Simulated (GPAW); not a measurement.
**Local fields in the dielectric function of KBr (Fm-3m)**

Wanted: the dielectric function of KBr (Fm-3m), with cost.

Main program and level: GPAW 26.7.0; PBE and many-body steps on it, plane waves.

### Step 1. Set-up

The structure is cubic, space group Fm-3m (No. 225). The conventional cell has a = 6.600 Å, b = 6.600 Å, c = 6.600 Å, α = 90.00°, β = 90.00°, γ = 90.00°. Nearest to K lie 6 Br at 3.30 Å. Nearest to Br lie 6 K at 3.30 Å. Farther neighbours and most contacts between anions are not listed.

Coordinates:

```cif
data_structure
_symmetry_space_group_name_H-M 'P 1'
_symmetry_Int_Tables_number 1
_cell_length_a 4.6669
_cell_length_b 4.6669
_cell_length_c 4.6669
_cell_angle_alpha 60.000
_cell_angle_beta 60.000
_cell_angle_gamma 60.000
_cell_volume 71.87
loop_
_atom_site_label
_atom_site_type_symbol
_atom_site_fract_x
_atom_site_fract_y
_atom_site_fract_z
_atom_site_occupancy
K1 K 0.00000 0.00000 0.00000 1
Br2 Br 0.50000 0.50000 0.50000 1
```

The cell and positions come from the Crystallography Open Database and are kept as given unless a step says otherwise.

### Step 2. Empty states on the mesh, 8×8×8 mesh, 95 bands

This step: GPAW 26.7.0; DFT, PBE, plane waves, PAW.

The sums over transitions need many empty states on a uniform mesh; this step solves for them.

The input, run.py:

```python
import json
import numpy as np
from gpaw.mpi import world
from gpaw import GPAW

calc = GPAW('gs.gpw').fixed_density(kpts={'size': (8, 8, 8), 'gamma': True},
    nbands=110,
    convergence={'bands': 95},
    txt='nscf.txt')
calc.write('full.gpw', mode='all')
res = {}
kpts = calc.get_ibz_k_points()
res['kpts'] = kpts
res['eigenvalues'] = [calc.get_eigenvalues(kpt=k) for k in range(len(kpts))]
res['n_electrons'] = calc.get_number_of_electrons()

if world.rank == 0:
    with open('result.json', 'w') as f:
        json.dump(res, f, default=lambda x: x.tolist())
```

The run is started by

```sh
$ mpirun -n 4 gpaw python run.py
```

Numbers of over 12 decimals in the logs are rounded to 6 here.

The log of the run:

```text
Diagonalizing LCAO Hamiltonian
Converting LCAO to pw mode
convergence criteria:
- Maximum integral of absolute [eigenst]ate change: 4e-08 eV^2 / valence electron
maximum number of iterations: 100

SCF iterations
|iter     |     time |      energy | eigst |  dens |
|iter:   1|  |             | +4.21 |       |
|iter:   2|  |             | +2.95 |       |
|iter:   3|  |             | +1.76 |       |
[...]
|iter:  13|  |             | -7.02 |       |
|iter:  14|  |             | -7.38 |       |
|iter:  15|  |             | -7.73c|       |
SCF steps: 15
  __  _  _
 | _ |_)|_||  |
 |__||  | ||/\| - 26.7.0

Input parameters:
  mode=PW(ecut=450.000000),
  convergence={'bands': 95},
  gpts=array([24, 24, 24]),
  kpts=MonkhorstPack(size=(8, 8, 8), gamma=True),
  maxiter=100,
  nbands=110,
  occupations=Occupations(name='fermi-dirac', width=0.001, fixmagmom=False),
  parallel={},
  xc=XC(name='PBE')
# Writing to full.gpw (mode='all')
  [... matrices ...]

timing:  # [seconds]
  Total: 0.087  # ━━━━━━━━━━━━━━━━━━━━━━━━━━━━━━━━━━━━━━━━━━━━━━━━━━━━━━━━━━━
```

Run time: 42 s. Hardware: 4 MPI ranks of Intel Xeon Platinum 8259CL at 2.50GHz (Skylake/Cascade Lake), shared host; peak memory 0.78 GiB; 2.8 min of CPU time.

This step gave:

| Property | Result |
| --- | --- |
| gap | 4.442 eV |
| k of the valence top | 0, 0, 0 |
| k of the conduction bottom | 0, 0, 0 |
| least direct gap | 4.442 eV |
| k points computed | 29 |
| lowest point of the top converged band, above the valence top | 61.2966 eV |

On this mesh the gap is 4.442 eV.

### Step 3. RPA response

The response function is computed on a frequency grid, with local fields up to the given cutoff.

This step: linear response, RPA, on PBE, plane waves, PAW.

The input, run.py:

```python
import json
import numpy as np
from gpaw.mpi import world
from gpaw.response.df import DielectricFunction

df = DielectricFunction('full.gpw',
    ecut=50,
    nbands=95,
    eta=0.2,
    frequencies={'type': 'nonlinear', 'domega0': 0.05, 'omega2': 10.0},
    intraband=False,
    txt='df.txt')
res = {'optical': {}, 'eels': []}
for d in 'x':
    y0, y = df.get_dielectric_function(direction=d, xc='RPA', filename=None)
    res['optical'][d] = [y0.real, y0.imag, y.real, y.imag]
res['w'] = df.get_frequencies()
for q_c in [[0.125, 0, 0], [0.25, 0, 0], [0.5, 0, 0], [0.75, 0, 0], [1.25, 0, 0]]:
    res['eels'].append(df.get_eels_spectrum(q_c=q_c, xc='RPA', filename=None))

if world.rank == 0:
    with open('result.json', 'w') as f:
        json.dump(res, f, default=lambda x: x.tolist())
```

The run is started by

```sh
$ mpirun -n 4 gpaw python run.py
```

The log of the run:

```text
Using integrator: PointIntegrator
NonLinearFrequencyDescriptor(from 0.000 to 92.610 eV, 384 points)
Nonperiodic BCs:  [False False False]
Using integrator: PointIntegrator
NonLinearFrequencyDescriptor(from 0.000 to 92.610 eV, 384 points)
Nonperiodic BCs:  [False False False]

Calculating chi0 body with:
    Ground state adapter containing:
    Number of spins: 1
    Number of kpoints: 512
    Number of irreducible kpoints: 29
    Number of completely occupied states: 8
    Number of partially occupied states: 8
    Occupied states memory: 1.6875 M / cpu

    Linear response parametrization:
    q_c: [0.0, 0.0, 0.0]
    Number of frequency points: 384
    Planewave cutoff: 50.0
    Number of bands: 95
    Number of planewaves: 59
    Broadening (eta): 0.2
    comm.size: 4
    kncomm.size: 4
    blockcomm.size: 1

    Memory estimate of potentially large arrays:
        chi0_wGG: 20.396484375 M / cpu
Integrating chi0 body.

Symmetries of q_c:
    Direct symmetries (Uq -> q): 48
    Indirect symmetries (TUq -> q): 0
In total 48 allowed symmetries.

  [... matrices ...]
29 groups of equivalent kpoints. 94.3359375% reduction.

Integral kind: spectral function

Calculating chi0 optical extensions with:
    Ground state adapter containing:
    Number of spins: 1
    Number of kpoints: 512
    Number of irreducible kpoints: 29
    Number of completely occupied states: 8
    Number of partially occupied states: 8
    Occupied states memory: 1.6875 M / cpu

    Linear response parametrization:
    Number of frequency points: 384
    Planewave cutoff: 50.0
    Number of bands: 95
    Number of planewaves: 59
    Broadening (eta): 0.2
Integrating chi0 head and wings.

Symmetries of q_c:
    Direct symmetries (Uq -> q): 48
    Indirect symmetries (TUq -> q): 0
In total 48 allowed symmetries.

  [... matrices ...]
29 groups of equivalent kpoints. 94.3359375% reduction.

Integral kind: spectral function wings

Calculating chi0 body with:
    Ground state adapter containing:
    Number of spins: 1
    Number of kpoints: 512
    Number of irreducible kpoints: 29
    Number of completely occupied states: 8
    Number of partially occupied states: 8
    Occupied states memory: 1.6875 M / cpu

    Linear response parametrization:
    q_c: [0.125, 0.0, 0.0]
    Number of frequency points: 384
    Planewave cutoff: 50.0
    Number of bands: 95
    Number of planewaves: 59
    Broadening (eta): 0.2
    comm.size: 4
    kncomm.size: 4
    blockcomm.size: 1

    Memory estimate of potentially large arrays:
        chi0_wGG: 20.396484375 M / cpu
Integrating chi0 body.

Symmetries of q_c:
    Direct symmetries (Uq -> q): 6
    Indirect symmetries (TUq -> q): 0
In total 6 allowed symmetries.

  [... matrices ...]
120 groups of equivalent kpoints. 76.5625% reduction.

Integral kind: spectral function

[... 4 further calls ...]
```

The job ended after 44 s (4 MPI ranks; peak memory 1.2 GiB).

This step gave:

- ε at zero frequency: 2.360
- the same without local fields: 2.826

The static value is 2.36.

The ε₂ has structure finer than the step of the table below, so its rows give means over 2 eV, whole bins alone (the curve runs from 0 to 39.8 eV). Peaks (eV: height): xx, no local fields 7.2: 4.01, 9.2: 4.00, 14.8: 1.60, 20.8: 1.83; xx, local fields 7.2: 2.73, 10.0: 2.42, 16.2: 1.08.

RPA, broadening 0.2 eV. Table of ε₂ by photon energy; means over each step:

| photon energy (eV) | xx, no local fields | xx, local fields |
| --- | --- | --- |
| 2 | 0.0258 | 0.0183 |
| 4 | 0.211 | 0.167 |
| 6 | 1.84 | 1.21 |
| 8 | 2.99 | 1.92 |
| 10 | 2.77 | 2.12 |
| 12 | 0.914 | 0.968 |
| 14 | 0.993 | 0.406 |
| 16 | 0.757 | 0.894 |
| 18 | 0.812 | 0.699 |
| 20 | 1.26 | 0.616 |
| 22 | 1.28 | 0.576 |
| 24 | 0.485 | 0.510 |
| 26 | 0.304 | 0.524 |
| 28 | 0.169 | 0.372 |
| 30 | 0.135 | 0.322 |
| 32 | 0.0866 | 0.348 |
| 34 | 0.0529 | 0.286 |
| 36 | 0.0383 | 0.180 |
| 38 | 0.0309 | 0.161 |

The loss function, xx has structure finer than the step of the table below, so its rows give means over 1 eV, whole bins alone (the curve runs from 0 to 39.8 eV). Peaks (eV: height): 12.8: 0.981, 17.0: 0.699, 19.4: 0.738, 23.0: 0.651, 24.6: 0.707, 27.6: 0.898, 33.0: 0.588.

Optical limit, local fields. Loss function, xx against energy loss; means over each step:

energy loss (eV), loss function, xx and a bar:
```
        1      0.001 
        2      0.003 
        3      0.005 
        4      0.013 
        5      0.050 ##
        6      0.085 ###
        7      0.178 ######
        8      0.316 ###########
        9      0.252 #########
       10      0.335 ############
       11      0.625 ######################
       12      0.843 #############################
       13      0.863 ##############################
       14      0.292 ##########
       15      0.295 ##########
       16      0.447 ################
       17      0.607 #####################
       18      0.451 ################
       19      0.603 #####################
       20      0.649 #######################
       21      0.522 ##################
       22      0.503 #################
       23      0.608 #####################
       24      0.572 ####################
       25      0.541 ###################
       26      0.516 ##################
       27      0.755 ##########################
       28      0.710 #########################
       29      0.429 ###############
       30      0.408 ##############
       31      0.517 ##################
       32      0.510 ##################
       33      0.563 ####################
       34      0.538 ###################
       35      0.469 ################
       36      0.333 ############
       37      0.302 ##########
       38      0.306 ###########
       39      0.246 #########
```

The -Im 1/eps(q) has structure finer than the step of the table below, so its rows give means over 1 eV, whole bins alone (the curve runs from 0 to 39.8 eV). Peaks (eV: height): q = 0.206 1/A 12.8: 0.942, 19.4: 0.744, 24.6: 0.723, 27.6: 0.888; q = 0.412 1/A 13.0: 0.905, 17.0: 0.741, 19.4: 0.754, 27.6: 0.811; q = 0.824 1/A 13.0: 0.648, 16.8: 0.797, 19.4: 0.750, 27.2: 0.728; q = 1.237 1/A 19.4: 0.578, 21.2: 0.627, 23.8: 0.664, 27.0: 0.644; q = 2.061 1/A 24.0: 0.296, 27.0: 0.370, 32.8: 0.402, 38.0: 0.377.

RPA, local fields; q along the first reciprocal vector. The -Im 1/eps(q) by energy loss; means over each step:

| energy loss (eV) | q = 0.206 1/A | q = 0.412 1/A | q = 0.824 1/A | q = 1.237 1/A | q = 2.061 1/A |
| --- | --- | --- | --- | --- | --- |
| 1 | 0.00129 | 0.00116 | 8.4e-4 | 5.3e-4 | 2.2e-4 |
| 2 | 0.00281 | 0.00251 | 0.00177 | 0.00112 | 4.7e-4 |
| 3 | 0.00501 | 0.00435 | 0.00295 | 0.00184 | 7.8e-4 |
| 4 | 0.0109 | 0.00802 | 0.00474 | 0.00288 | 0.00124 |
| 5 | 0.0448 | 0.0302 | 0.00933 | 0.00545 | 0.00258 |
| 6 | 0.0819 | 0.0717 | 0.0333 | 0.0137 | 0.00721 |
| 7 | 0.168 | 0.143 | 0.0865 | 0.0437 | 0.0278 |
| 8 | 0.307 | 0.280 | 0.191 | 0.0989 | 0.0449 |
| 9 | 0.251 | 0.236 | 0.178 | 0.113 | 0.0428 |
| 10 | 0.330 | 0.313 | 0.257 | 0.151 | 0.0717 |
| 11 | 0.611 | 0.554 | 0.380 | 0.208 | 0.0555 |
| 12 | 0.833 | 0.777 | 0.553 | 0.293 | 0.0549 |
| 13 | 0.845 | 0.770 | 0.542 | 0.347 | 0.0828 |
| 14 | 0.291 | 0.279 | 0.224 | 0.138 | 0.0491 |
| 15 | 0.298 | 0.304 | 0.285 | 0.194 | 0.0891 |
| 16 | 0.448 | 0.439 | 0.402 | 0.298 | 0.0881 |
| 17 | 0.617 | 0.633 | 0.597 | 0.397 | 0.0775 |
| 18 | 0.455 | 0.463 | 0.465 | 0.359 | 0.108 |
| 19 | 0.614 | 0.633 | 0.662 | 0.527 | 0.151 |
| 20 | 0.655 | 0.657 | 0.636 | 0.507 | 0.181 |
| 21 | 0.545 | 0.584 | 0.628 | 0.555 | 0.193 |
| 22 | 0.517 | 0.529 | 0.539 | 0.469 | 0.218 |
| 23 | 0.608 | 0.592 | 0.584 | 0.591 | 0.250 |
| 24 | 0.580 | 0.589 | 0.614 | 0.602 | 0.282 |
| 25 | 0.554 | 0.547 | 0.503 | 0.474 | 0.251 |
| 26 | 0.523 | 0.508 | 0.514 | 0.547 | 0.286 |
| 27 | 0.763 | 0.735 | 0.689 | 0.624 | 0.357 |
| 28 | 0.709 | 0.667 | 0.594 | 0.543 | 0.330 |
| 29 | 0.434 | 0.433 | 0.430 | 0.438 | 0.290 |
| 30 | 0.411 | 0.412 | 0.406 | 0.406 | 0.318 |
| 31 | 0.526 | 0.535 | 0.538 | 0.484 | 0.308 |
| 32 | 0.514 | 0.523 | 0.523 | 0.501 | 0.367 |
| 33 | 0.560 | 0.567 | 0.557 | 0.538 | 0.385 |
| 34 | 0.522 | 0.517 | 0.483 | 0.475 | 0.358 |
| 35 | 0.447 | 0.445 | 0.414 | 0.430 | 0.372 |
| 36 | 0.311 | 0.309 | 0.303 | 0.335 | 0.318 |
| 37 | 0.276 | 0.274 | 0.272 | 0.319 | 0.334 |
| 38 | 0.276 | 0.280 | 0.291 | 0.336 | 0.366 |
| 39 | 0.217 | 0.215 | 0.219 | 0.263 | 0.313 |

### Step 4. ALDA response

This step: linear response, ALDA, on PBE, plane waves, PAW.

Changes to run.py since step 3:

```diff
@@ -14,7 +14,7 @@
 for d in 'x':
-    y0, y = df.get_dielectric_function(direction=d, xc='RPA', filename=None)
+    y0, y = df.get_dielectric_function(direction=d, xc='ALDA', filename=None)
     res['optical'][d] = [y0.real, y0.imag, y.real, y.imag]
 res['w'] = df.get_frequencies()
-for q_c in [[0.125, 0, 0], [0.25, 0, 0], [0.5, 0, 0], [0.75, 0, 0], [1.25, 0, 0]]:
-    res['eels'].append(df.get_eels_spectrum(q_c=q_c, xc='RPA', filename=None))
+for q_c in [[0.5, 0, 0]]:
+    res['eels'].append(df.get_eels_spectrum(q_c=q_c, xc='ALDA', filename=None))
```

The run is started by

```sh
$ mpirun -n 4 gpaw python run.py
```

The log of the run:

```text
Using integrator: PointIntegrator
NonLinearFrequencyDescriptor(from 0.000 to 92.610 eV, 384 points)
Nonperiodic BCs:  [False False False]
Using integrator: PointIntegrator
NonLinearFrequencyDescriptor(from 0.000 to 92.610 eV, 384 points)
Nonperiodic BCs:  [False False False]

Calculating chi0 body with:
    Ground state adapter containing:
    Number of spins: 1
    Number of kpoints: 512
    Number of irreducible kpoints: 29
    Number of completely occupied states: 8
    Number of partially occupied states: 8
    Occupied states memory: 1.6875 M / cpu

    Linear response parametrization:
    q_c: [0.0, 0.0, 0.0]
    Number of frequency points: 384
    Planewave cutoff: 50.0
    Number of bands: 95
    Number of planewaves: 59
    Broadening (eta): 0.2
    comm.size: 4
    kncomm.size: 4
    blockcomm.size: 1

    Memory estimate of potentially large arrays:
        chi0_wGG: 20.396484375 M / cpu
Integrating chi0 body.

Symmetries of q_c:
    Direct symmetries (Uq -> q): 48
    Indirect symmetries (TUq -> q): 0
In total 48 allowed symmetries.

  [... matrices ...]
29 groups of equivalent kpoints. 94.3359375% reduction.

Integral kind: spectral function

Calculating chi0 optical extensions with:
    Ground state adapter containing:
    Number of spins: 1
    Number of kpoints: 512
    Number of irreducible kpoints: 29
    Number of completely occupied states: 8
    Number of partially occupied states: 8
    Occupied states memory: 1.6875 M / cpu

    Linear response parametrization:
    Number of frequency points: 384
    Planewave cutoff: 50.0
    Number of bands: 95
    Number of planewaves: 59
    Broadening (eta): 0.2
Integrating chi0 head and wings.

Symmetries of q_c:
    Direct symmetries (Uq -> q): 48
    Indirect symmetries (TUq -> q): 0
[...]
(l,m)   max weight  avg weight  included
      (0,0)   1.00000000  0.99999937  yes
      (1,-1)  0.00000000  0.00000000  yes
      (1,0)   0.00000000  0.00000000  yes
[...]
In total: 1.000000 of the surface norm square is covered on average
      In total: 1.000000 of the surface norm square could be covered on average

    RSHE of atom 1
      (l,m)   max weight  avg weight  included
[...]
In total: 1.0 of the surface norm square is covered on average
      In total: 1.0 of the surface norm square could be covered on average

  [... matrices ...]

Calculating chi0 body with:
    Ground state adapter containing:
    Number of spins: 1
    Number of kpoints: 512
    Number of irreducible kpoints: 29
    Number of completely occupied states: 8
    Number of partially occupied states: 8
    Occupied states memory: 1.6875 M / cpu

    Linear response parametrization:
    q_c: [0.5, 0.0, 0.0]
    Number of frequency points: 384
    Planewave cutoff: 50.0
    Number of bands: 95
    Number of planewaves: 52
    Broadening (eta): 0.2
    comm.size: 4
    kncomm.size: 4
    blockcomm.size: 1

    Memory estimate of potentially large arrays:
        chi0_wGG: 15.84375 M / cpu
Integrating chi0 body.

Symmetries of q_c:
    Direct symmetries (Uq -> q): 12
    Indirect symmetries (TUq -> q): 0
In total 12 allowed symmetries.

  [... matrices ...]
65 groups of equivalent kpoints. 87.3046875% reduction.

Integral kind: spectral function

Calculating ALDA kernel
Calculating f(G)
    Calculating PAW corrections

    RSHE of atom 0
      (l,m)   max weight  avg weight  included
[...]
[... further lines of this kind ...]
      In total: 1.000000 of the surface norm square is covered on average
      In total: 1.000000 of the surface norm square could be covered on average

    RSHE of atom 1
      (l,m)   max weight  avg weight  included
[...]
(4,-2)  0.00000000  0.00000000  yes
      (4,-1)  0.00000000  0.00000000  yes
      In total: 1.0 of the surface norm square is covered on average
      In total: 1.0 of the surface norm square could be covered on average
```

Wall time 16 s (4 MPI ranks); peak memory 1.1 GiB.

This step gave:

```
ε at zero frequency           : 2.571
the same without local fields : 2.826
```

The static value is 2.57.

(Part 1 of 2 ends here.)

[Paths, hosts, dates, memory and timing lines, banners, echoed tables and standing remarks are left out of the program output.]

[Logs are printed without paths, hosts, clocks, repeated set-up lines and the standing remarks that a program may print on its own settings, such as how far it seeks lower states.]

[Runs of the session that timed out or met a known fault of the program may be left out.]

[Hosts, paths, dates, database ids (printed as entryN), source tags and the programs' standing remarks are cut or masked in the printed files.]
